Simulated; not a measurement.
# Lattice dynamics of KCaF3 (Pm-3m), part 2 of 3

Aim: the vibrations of KCaF3 (Pm-3m), their spectra, and whether the structure is stable.

DFT PBEsol, scalar-relativistic, plane waves, PAW; PAW set soft_1.

So far. Step 3 (Relaxing to small forces for the phonons): The forces vanish by symmetry and the pressure is -0.002 GPa, within the tolerances set. The cell now holds 17.12 Å³/atom. The relaxed cell has a = 4.407 Å (conventional setting).

**4. Modes at Γ**

The zone centre comes first: it holds the modes that light can see, as far as symmetry allows. The response to a homogeneous field gives the Born charges and the dielectric tensor, and its change with displacement the Raman tensors.

Input file input.yaml:

```yaml
crystal:
  lattice:
    - [4.4069609864, 0.0, 0.0]
    - [0.0, 4.4069609864, 0.0]
    - [0.0, 0.0, 4.4069609864]
  atoms:
    - { symbol: K, position: [0.5, 0.5, 0.5] }
    - { symbol: Ca, position: [0.0, 0.0, 0.0] }
    - { symbol: F, position: [0.0, 0.5, 0.0] }
    - { symbol: F, position: [0.0, 0.0, 0.5] }
    - { symbol: F, position: [0.5, 0.0, 0.0] }
kpoints:
  mp_grid: { grid: [8, 8, 8] }
hamiltonian:
  xc: pbesol
  pseudopotentials: { kind: paw, paw: { folder: soft_1 }, xc_functional: pbe }
scf:
  occupations: { method: fixed }
output:
  eigenvalues: true
phonons:
  method: dfpt
  dielectric: true
  rigid_motions: translations
  raman: true
```

Launch:

```sh
dft run input.yaml --threads 4 --pin off --max-ram 10240MiB --backend cpu --events-out ev --progress --plain --runs-dir out
```

Numbers of over 12 decimals in the logs are rounded to 6 here.

Output:

```text
[...]
Crystal: 5 atoms, lattice volume = 85.589 Å³
Basis set: ecut = 420 eV, 1743 PW (Γ), exchange–correlation on 60×60×60 points (8 copies of the dense FFT grid, shifted against one another)
Bands: 25, of which v1, the nominal top of the filled ones, is band 20 counted from 1 (19 counted from 0)
Symmetry: 48 space group operations
k-points: 170 of 512 (irreducible under 2 space group operations, time reversal used)
[...]
SCF iter   1: F=—  HF=-5726.667312 eV  |F-HF|=—  |Δ(HF+E_count)|=         —  Δρ=1.82e-1  dr2=2.59e1  ethr=3.10e-3  ⟨swp⟩=6.5  Hψ=21036  notcnv=0  defer=341
[...]
SCF iter  11: F=-5719.882933 eV  HF=-5719.882933 eV  |F-HF|=1.46e-11  |Δ(HF+E_count)|=  1.68e-10  Δρ=8.20e-8  dr2=5.44e-12  ethr=1.00e-12  ⟨swp⟩=13.2  Hψ=31210  notcnv=0
SCF 1 converged in 11 iterations: F = -5719.882933 eV  dr2 = 5.44e-12
[...]
DFPT response loops at Γ: preconditioner auto → none (the input reference at scf.mixing.eps_inf says where Resta's filter doesn't serve); β = 0.50; Broyden in place of MSR1
── the response to a field inside a basis, on 8×8×8 k-points: an SCF that follows is theirs, and a resumed run solves both again ──
Bands: 21, of which v1, the nominal top of the filled ones, is band 20 counted from 1 (19 counted from 0)
k-points: 20 of 512
[...]
Eigensolver: Dense (20 Hₖ)
SCF iter   1: F=—  HF=-5719.874502 eV  |F-HF|=—  |Δ(HF+E_count)|=         —  Δρ=3.22e-4  dr2=1.87e-5  ethr=1.00e-1
[...]
SCF iter   6: F=-5719.874499 eV  HF=-5719.874499 eV  |F-HF|=1.82e-12  |Δ(HF+E_count)|=  2.01e-10  Δρ=1.05e-7  dr2=9.98e-12  ethr=1.00e-12
SCF 1 converged in 6 iterations: F = -5719.874499 eV  dr2 = 9.98e-12
[...]
SCF converged after 11 iterations
Free energy (F): -5719.882933 eV
[...]
Internal energy: -5719.882933 eV  (E = F + TS)
E sigma→0 (E₀):  -5719.882933 eV
Fermi energy:    1.423916 eV
[...]
--- Band table (eV; the first three rows and the last of 170) ---
  k-point 0: bands = [... 16 lower, 1.0102, 1.2757, 1.2757, 1.2757, 7.6805, 10.4088, 10.4088, 10.4088, ... 1 higher]
  k-point 1: bands = [... 16 lower, 0.9899, 1.1175, 1.2618, 1.2618, 7.8914, 10.4578, 10.5179, 10.5179, ... 1 higher]
  k-point 2: bands = [... 16 lower, 0.9094, 0.9406, 1.2337, 1.2337, 8.4583, 10.5878, 10.8021, 10.8021, ... 1 higher]
  k-point 169: bands = [... 16 lower, 0.0638, 1.4239, 1.4239, 1.4239, 11.2484, 11.2484, 11.2484, 11.7269, ... 1 higher]
--- Phonons (Γ-DFPT): 4 representative perturbations + reference, on 170 of 512 k-points (Σ response iterations 12) ---
  k mesh reduced under 2 symmetry operations, with k and −k counted as one. Each operation leaves every solved perturbation unchanged. A smaller set is not considered because the run solves the response to a homogeneous field
  ASR residual: 8.662e-4 → 0.000e0 eV/Å²; symmetrization residual: 7.561e-6 eV/Å²
  ASR residual per site (eV/Å²): 1.73e-5 2.42e-4 8.66e-4 8.66e-4 8.66e-4
  Γ frequencies (cm⁻¹): -49.39 -49.39 -49.39 0.00 0.00 0.00 55.48 55.48 55.48 181.35 181.35 181.35 421.48 421.48 421.48
  ε∞ (high-frequency dielectric tensor):
        2.082915     0.000000     0.000000
        0.000000     2.082915     0.000000
        0.000000     0.000000     2.082915
  softest optical mode at Γ: -49.39 cm⁻¹; the repairs (sum rule, projections) moved no ω² at Γ by more than (3.74 cm⁻¹)²
  Born effective charges Z* (e; rows j = field, columns β = displacement):
    site 0:
         1.18567   -0.00000    0.00000
        -0.00000    1.18567    0.00000
         0.00000    0.00000    1.18567
    site 1:
         2.32942   -0.00000    0.00000
        -0.00000    2.32942    0.00000
         0.00000    0.00000    2.32942
    site 2:
        -0.91136   -0.00000    0.00000
         0.00000   -1.69237   -0.00000
         0.00000    0.00000   -0.91136
    site 3:
        -0.91136    0.00000    0.00000
        -0.00000   -0.91136   -0.00000
         0.00000   -0.00000   -1.69237
    site 4:
        -1.69237   -0.00000   -0.00000
         0.00000   -0.91136    0.00000
         0.00000    0.00000   -0.91136
  Z* charge neutrality: 2.802e-5 e pre-enforcement
  k-mesh period / interband length: 35.3 Å / 0.98 Å = 36.06 at k = (0.0000, 0.0000, 0.0000), direct gap 6.405 eV — 14 or more, which is no proof of convergence
  Raman tensors (in the event stream and the table raman_tensors.tsv): an entry may err by 3.5e-4 Å², one of the second-order susceptibility by 6.3e-20 pm/V (basis, points and sum rule); their sum over the sites missed zero by 6.442e-21 Å² ahead of its enforcement
  optical modes at Γ without the LO–TO term, one row a degenerate level:
      ω (cm⁻¹)  modes    IR ((D/Å)²/amu)  static Raman (Å⁴/amu)  depolarisation
        -49.39      3             7.5370                 0.0000               —
         55.48      3             0.0000                 0.0000               —
        181.35      3             3.5471                 0.0000               —
        421.48      3            17.2609                 0.0000               —
  optical modes at Γ + LO–TO along q̂ = [1.0000, 0.0000, 0.0000]:
      ω (cm⁻¹)  modes    IR ((D/Å)²/amu)  static Raman (Å⁴/amu)  depolarisation
        -49.39      2             5.0247                 0.0000               —
         55.48      3             0.0000                 0.0000               —
        109.26      1             0.4640                 0.0000               —
        181.35      2             2.3648                 0.0000               —
        219.12      1             1.0752                 0.0000               —
        421.48      2            11.5073                 0.0000               —
        511.06      1             7.9091                 0.0000               —
  optical modes at Γ + LO–TO along q̂ = [0.0000, 1.0000, 0.0000]:
      ω (cm⁻¹)  modes    IR ((D/Å)²/amu)  static Raman (Å⁴/amu)  depolarisation
        -49.39      2             5.0247                 0.0000               —
         55.48      3             0.0000                 0.0000               —
        109.26      1             0.4640                 0.0000               —
        181.35      2             2.3648                 0.0000               —
        219.12      1             1.0752                 0.0000               —
        421.48      2            11.5073                 0.0000               —
        511.06      1             7.9091                 0.0000               —
  optical modes at Γ + LO–TO along q̂ = [0.0000, 0.0000, 1.0000]:
      ω (cm⁻¹)  modes    IR ((D/Å)²/amu)  static Raman (Å⁴/amu)  depolarisation
        -49.39      2             5.0247                 0.0000               —
         55.48      3             0.0000                 0.0000               —
        109.26      1             0.4640                 0.0000               —
        181.35      2             2.3648                 0.0000               —
        219.12      1             1.0752                 0.0000               —
        421.48      2            11.5073                 0.0000               —
        511.06      1             7.9091                 0.0000               —
```

The job ended after 2.8 min (4 threads of Arm Neoverse V1, shared host; peak memory 1.5 GiB).

The column dr2 measures how far the density is from self-consistency, as an energy; F and HF (Harris–Foulkes) agree once it is small.

Numbers from this step:

```
sum-rule residual before enforcement                    : 8.66e-4 eV/Å²
miss of the charge sum rule                             : 2.80e-5 e
point group                                             : m-3m
highest optical mode at the zone centre (no LO-TO term) : 421.5 cm⁻¹
lowest optical zone-centre mode                         : -49.39 cm⁻¹
mean high-frequency dielectric constant                 : 2.083
largest Born charge (third of the trace)                : 2.329 e
top of the zone-centre spectrum with the field          : 511.1 cm⁻¹
```

Without the LO-TO term. Patterns of degenerate modes are one choice out of their space. Modes at Γ, with each element's share of the kinetic energy (negative means imaginary):

```tsv
mode	frequency (cm⁻¹)	symmetry	K %	Ca %	F %
1	-49.4	T1u	62	1	37
2	-49.4	T1u	62	1	37
3	-49.4	T1u	62	1	37
4	0.0	acoustic	29	29	42
5	0.0	acoustic	29	29	42
6	0.0	acoustic	29	29	42
7	55.5	T2u	0	0	100
8	55.5	T2u	0	0	100
9	55.5	T2u	0	0	100
10	181.3	T1u	10	43	47
11	181.3	T1u	10	43	47
12	181.3	T1u	10	43	47
13	421.5	T1u	0	26	74
14	421.5	T1u	0	26	74
15	421.5	T1u	0	26	74
```

Displacements in mode 2 (-49.4 cm⁻¹), the largest set to 1:
```
K1  -0.22 -0.20  1.00
Ca2  0.03  0.03 -0.14
F3   0.17  0.04 -0.77
F4   0.17  0.15 -0.22
F5   0.05  0.15 -0.77
```

Displacements in mode 14 (421.5 cm⁻¹), the largest set to 1:
```
K1   0.00  0.00  0.00
Ca2  0.00 -0.29 -0.41
F3   0.00  0.69 -0.06
F4   0.00 -0.04  1.00
F5   0.00 -0.04 -0.06
```

Optical modes at the zone centre, without and with the macroscopic field of the longitudinal modes; each column is sorted by frequency, so a row need not hold one and the same mode. Modes with and without the field, by row:

```tsv
rank among optical modes	no field (cm⁻¹)	q along (1, 0, 0) (cm⁻¹)
1	-49.4	-49.4
2	-49.4	-49.4
3	-49.4	55.5
4	55.5	55.5
5	55.5	55.5
6	55.5	109.3
7	181.3	181.3
8	181.3	181.3
9	181.3	219.1
10	421.5	421.5
11	421.5	421.5
12	421.5	511.1
```

Born charge (rows field, columns displacement) (e), principal values of the symmetric part by kind of site:

```tsv
atom	atoms with these values	low	middle	high	mean
K1	1	1.19	1.19	1.19	1.19
Ca2	1	2.33	2.33	2.33	2.33
F3	3	-1.69	-0.91	-0.91	-1.17
```

In full for K1:

```
1.19 0.00 0.00
0.00 1.19 0.00
0.00 0.00 1.19
```

High-frequency dielectric tensor:

```
2.08 0.00 0.00
0.00 2.08 0.00
0.00 0.00 2.08
```

Transverse modes; imaginary modes are left out. Lines of the infrared spectrum (strongest = 100):

```tsv
position (cm⁻¹)	label	relative intensity
56	T2u	0.0
181	T1u	21
422	T1u	100
```

Before it was imposed, the acoustic sum rule was missed by 8.7e-4 eV/Å² and the charge sum rule by 2.8e-5 e. Small misses are needed for a sound result but don't prove that mesh and cutoff are converged. The lowest optical mode is imaginary, 49.4i cm⁻¹, so the energy falls along it.

**5. The dispersion**

Stability and thermal properties need the whole zone. Linear response on a 4×4×4 q mesh gives force constants as far as a supercell of that size would, and the tensors from the zone-centre run are typed in so that the long-range dipole term is interpolated apart.

input.yaml, the sections that differ from step 4:

```yaml
phonons:
  method: dfpt
  qmesh: [4, 4, 4]
  temperatures: { t_max: 1000, t_step: 50 }
  qpath:
    path:
      - [[0.0, 0.0, 0.0], [0.0, 0.5, 0.0], [0.5, 0.5, 0.0], [0.0, 0.0, 0.0], [0.5, 0.5, 0.5], [0.0, 0.5, 0.0]]
      - [[0.5, 0.5, 0.5], [0.5, 0.5, 0.0]]
    npoints: 10
  non_analytic_term:
    high_frequency_dielectric_tensor: [[2.0829, 0.0, 0.0], [0.0, 2.0829, 0.0], [0.0, 0.0, 2.0829]]
    born_effective_charges:
      - { species: K, tensor: [[1.1857, 0.0, 0.0], [0.0, 1.1857, 0.0], [0.0, 0.0, 1.1857]] }
      - { species: Ca, tensor: [[2.3294, 0.0, 0.0], [0.0, 2.3294, 0.0], [0.0, 0.0, 2.3294]] }
      - { species: F, tensor: [[-0.9114, 0.0, 0.0], [0.0, -1.6924, 0.0], [0.0, 0.0, -0.9114]] }
      - { species: F, tensor: [[-0.9114, 0.0, 0.0], [0.0, -0.9114, 0.0], [0.0, 0.0, -1.6924]] }
      - { species: F, tensor: [[-1.6924, 0.0, 0.0], [0.0, -0.9114, 0.0], [0.0, 0.0, -0.9114]] }
    source: "zone-centre run at this cell"
# crystal, kpoints, hamiltonian, scf, output: as in step 4
```

Output:

```text
[...]
Crystal: 5 atoms, lattice volume = 85.589 Å³
Basis set: ecut = 420 eV, 1743 PW (Γ), exchange–correlation on 60×60×60 points (8 copies of the dense FFT grid, shifted against one another)
Bands: 25, of which v1, the nominal top of the filled ones, is band 20 counted from 1 (19 counted from 0)
Symmetry: 48 space group operations
k-points: 35 of 512
[...]
SCF iter   1: F=—  HF=-5726.667329 eV  |F-HF|=—  |Δ(HF+E_count)|=         —  Δρ=1.82e-1  dr2=2.59e1  ethr=3.10e-3  ⟨swp⟩=6.4  Hψ=4205  notcnv=0  defer=68
[...]
SCF iter  11: F=-5719.882933 eV  HF=-5719.882933 eV  |F-HF|=1.64e-11  |Δ(HF+E_count)|=  1.65e-10  Δρ=8.22e-8  dr2=5.50e-12  ethr=1.00e-12  ⟨swp⟩=11.7  Hψ=6868  notcnv=0
SCF 1 converged in 11 iterations: F = -5719.882933 eV  dr2 = 5.50e-12
[...]
NSCF: frozen V_eff on 35 k-points
[...]
DFPT response loops at q = (0, 0, 0) (fractional): preconditioner auto → none (the input reference at scf.mixing.eps_inf says where Resta's filter doesn't serve); β = 0.50; Broyden in place of MSR1
[...]
SCF converged after 11 iterations
Free energy (F): -5719.882933 eV
[...]
Internal energy: -5719.882933 eV  (E = F + TS)
E sigma→0 (E₀):  -5719.882933 eV
Fermi energy:    1.423916 eV
[...]
--- Band table (eV; the first three rows and the last of 35) ---
  k-point 0: bands = [... 16 lower, 1.0102, 1.2757, 1.2757, 1.2757, 7.6805, 10.4088, 10.4088, 10.4088, ... 1 higher]
  k-point 1: bands = [... 16 lower, 0.9899, 1.1175, 1.2618, 1.2618, 7.8914, 10.4578, 10.5179, 10.5179, ... 1 higher]
  k-point 2: bands = [... 16 lower, 0.9094, 0.9406, 1.2337, 1.2337, 8.4583, 10.5878, 10.8021, 10.8021, ... 1 higher]
  k-point 34: bands = [... 16 lower, 0.0638, 1.4239, 1.4239, 1.4239, 11.2484, 11.2484, 11.2484, 11.7269, ... 1 higher]
--- Phonons (Γ-DFPT): 4 representative perturbations + reference (Σ response iterations 12) ---
  ASR residual: 8.750e-4 → 0.000e0 eV/Å²; symmetrization residual: 3.369e-6 eV/Å²
  ASR residual per site (eV/Å²): 9.91e-6 2.48e-4 8.75e-4 8.75e-4 8.75e-4
[...]
--- Phonons (arbitrary-q DFPT): 10 irreducible q on the 4×4×4 mesh ---
  q = [0.0000, 0.0000, 0.0000] (star 1, of the zone-centre solve; hermiticity 7.23e-7, symmetrization 4.96e-13): -49.39 -49.39 -49.39 0.00 0.00 0.00 55.48 55.48 55.48 181.35 181.35 181.35 421.48 421.48 421.48
  q = [0.0000, 0.0000, 0.2500] (star 6, 9 solved perturbations in 1560 linear systems a pass and spin channel, the states on 200 of 512 k-point pairs; hermiticity 5.03e-7, symmetrization 1.13e-13): -42.83 -42.83 29.55 29.55 67.63 78.45 78.45 89.96 135.57 171.41 171.41 269.54 421.24 421.24 490.22
[...]
q = [0.0000, 0.2500, -0.5000] (star 12, 15 solved perturbations on 200 of 512 k-point pairs; hermiticity 5.66e-7, symmetrization 1.54e-14): -69.07 -33.60 -6.95 15.13 65.40 104.86 111.34 124.16 146.11 179.92 240.63 334.27 398.52 420.76 473.33
[...]
sum rule: each row above includes the acoustic sum rule's correction from the zone centre's row sums; it moved no ω² by more than (3.54 cm⁻¹)²
  mesh force constants: q→R imaginary residual 8.38e-19; ASR residual 8.750e-4 → 0.000e0 eV/Å²; symmetrization residual 8.882e-15 eV/Å²
  interpolated dispersion: 63 rows × 15 modes
  density of states and harmonic sums: on the 16×16×16 q-mesh, interpolated from the force constants of a 4×4×4 supercell (with the dipole–dipole term of supplied tensors)
  largest difference from the sums on the solved wave vectors: F 1.50e-2 eV, S 2.55e-5 and C_V 1.04e-5 eV/K
  zero-point energy: 0.161539 eV/cell   skipped modes (ω ≤ 0): 532, of them read as no rigid motion or as one in doubt: 529 (3.206e0 modes/cell left out, lowest -97.05 cm⁻¹)   left out of the sums: 2.14e-1 of the cell's modes: C_V's classical limit lies that fraction below 3 k_B per atom; for a crystal, a wire or a layer, F and S can be off by more, and a phonons.interpolated_qmesh denser along its periods is the remedy for the sampling
```

Wall time 12 min (4 threads); peak memory 2.5 GiB; 47 min of CPU time.

This step gave:

```
sum-rule residual before enforcement                    : 8.75e-4 eV/Å²
lowest frequency on the path                            : -97.05 cm⁻¹
highest frequency on the path or at a solved wavevector : 511.1 cm⁻¹
lowest mode on the q mesh (acoustic modes at Γ apart)   : -97.05 cm⁻¹
```

Frequencies (cm⁻¹) solved at each irreducible wavevector; negative means imaginary. Frequencies by wavevector, by row:

```tsv
q in reciprocal lattice units	star	mode 1	mode 2	mode 3	mode 4	mode 13	mode 14	mode 15
0 0 0	1	-49.4	-49.4	-49.4	0	421.5	421.5	421.5
0 0 0.25	6	-42.8	-42.8	29.6	29.6	421.2	421.2	490.2
0 0 -0.5	3	-32.8	-32.8	27.2	27.2	421	421	448.7
0 0.25 0.25	12	-58.5	-32.2	-31.6	49.1	409.1	421	493.9
0 0.25 -0.5	12	-69.1	-33.6	-7	15.1	398.5	420.8	473.3
0 -0.5 -0.5	3	-95.8	-52.3	-52.3	35.2	383.6	420.5	470
0.25 0.25 0.25	8	-55.4	-52.4	-52.4	24.9	408.8	408.8	499.1
0.25 0.25 -0.5	12	-72.5	-63.9	-40.9	-29.9	394.5	408.5	487.5
0.25 -0.5 -0.5	6	-96.4	-68.7	-68.7	-7.2	383.4	402.4	485.5
-0.5 -0.5 -0.5	1	-97	-97	-97	-30.2	383.3	383.3	486.2
```

Interpolated from a 4×4×4 q mesh, with the LO-TO term (at Γ the limit along the path; where Γ stands inside the path, tables give the limit on arrival). The phonon branches at the labelled points (cm⁻¹):

```tsv
point	branch 1	branch 2	branch 3	branch 4	branch 12	branch 13	branch 14	branch 15
Γ	-49	-49	0	0	219	422	422	511
halfway	-43	-43	30	30	270	421	421	490
X	-33	-33	27	27	348	421	421	449
halfway	-69	-34	-7	15	334	398	421	473
M	-96	-52	-52	35	319	384	420	470
halfway	-58	-32	-32	49	266	409	421	494
Γ	-49	-49	0	0	219	422	422	511
halfway	-55	-52	-52	25	262	409	409	499
R	-97	-97	-97	-30	303	383	383	486
halfway	-72	-64	-41	-30	323	394	408	488
X	-33	-33	27	27	348	421	421	449
jump to R	-97	-97	-97	-30	303	383	383	486
halfway	-96	-69	-69	-7	312	383	402	486
M	-96	-52	-52	35	319	384	420	470
```

[end of part 2 of 3]

[Logs are printed without paths, hosts, clocks, repeated set-up lines and the standing remarks that a program may print on its own settings, such as how far it seeks lower states.]

[Hosts, paths, dates, database ids (printed as entryN), source tags and the programs' standing remarks are cut or masked in the printed files.]
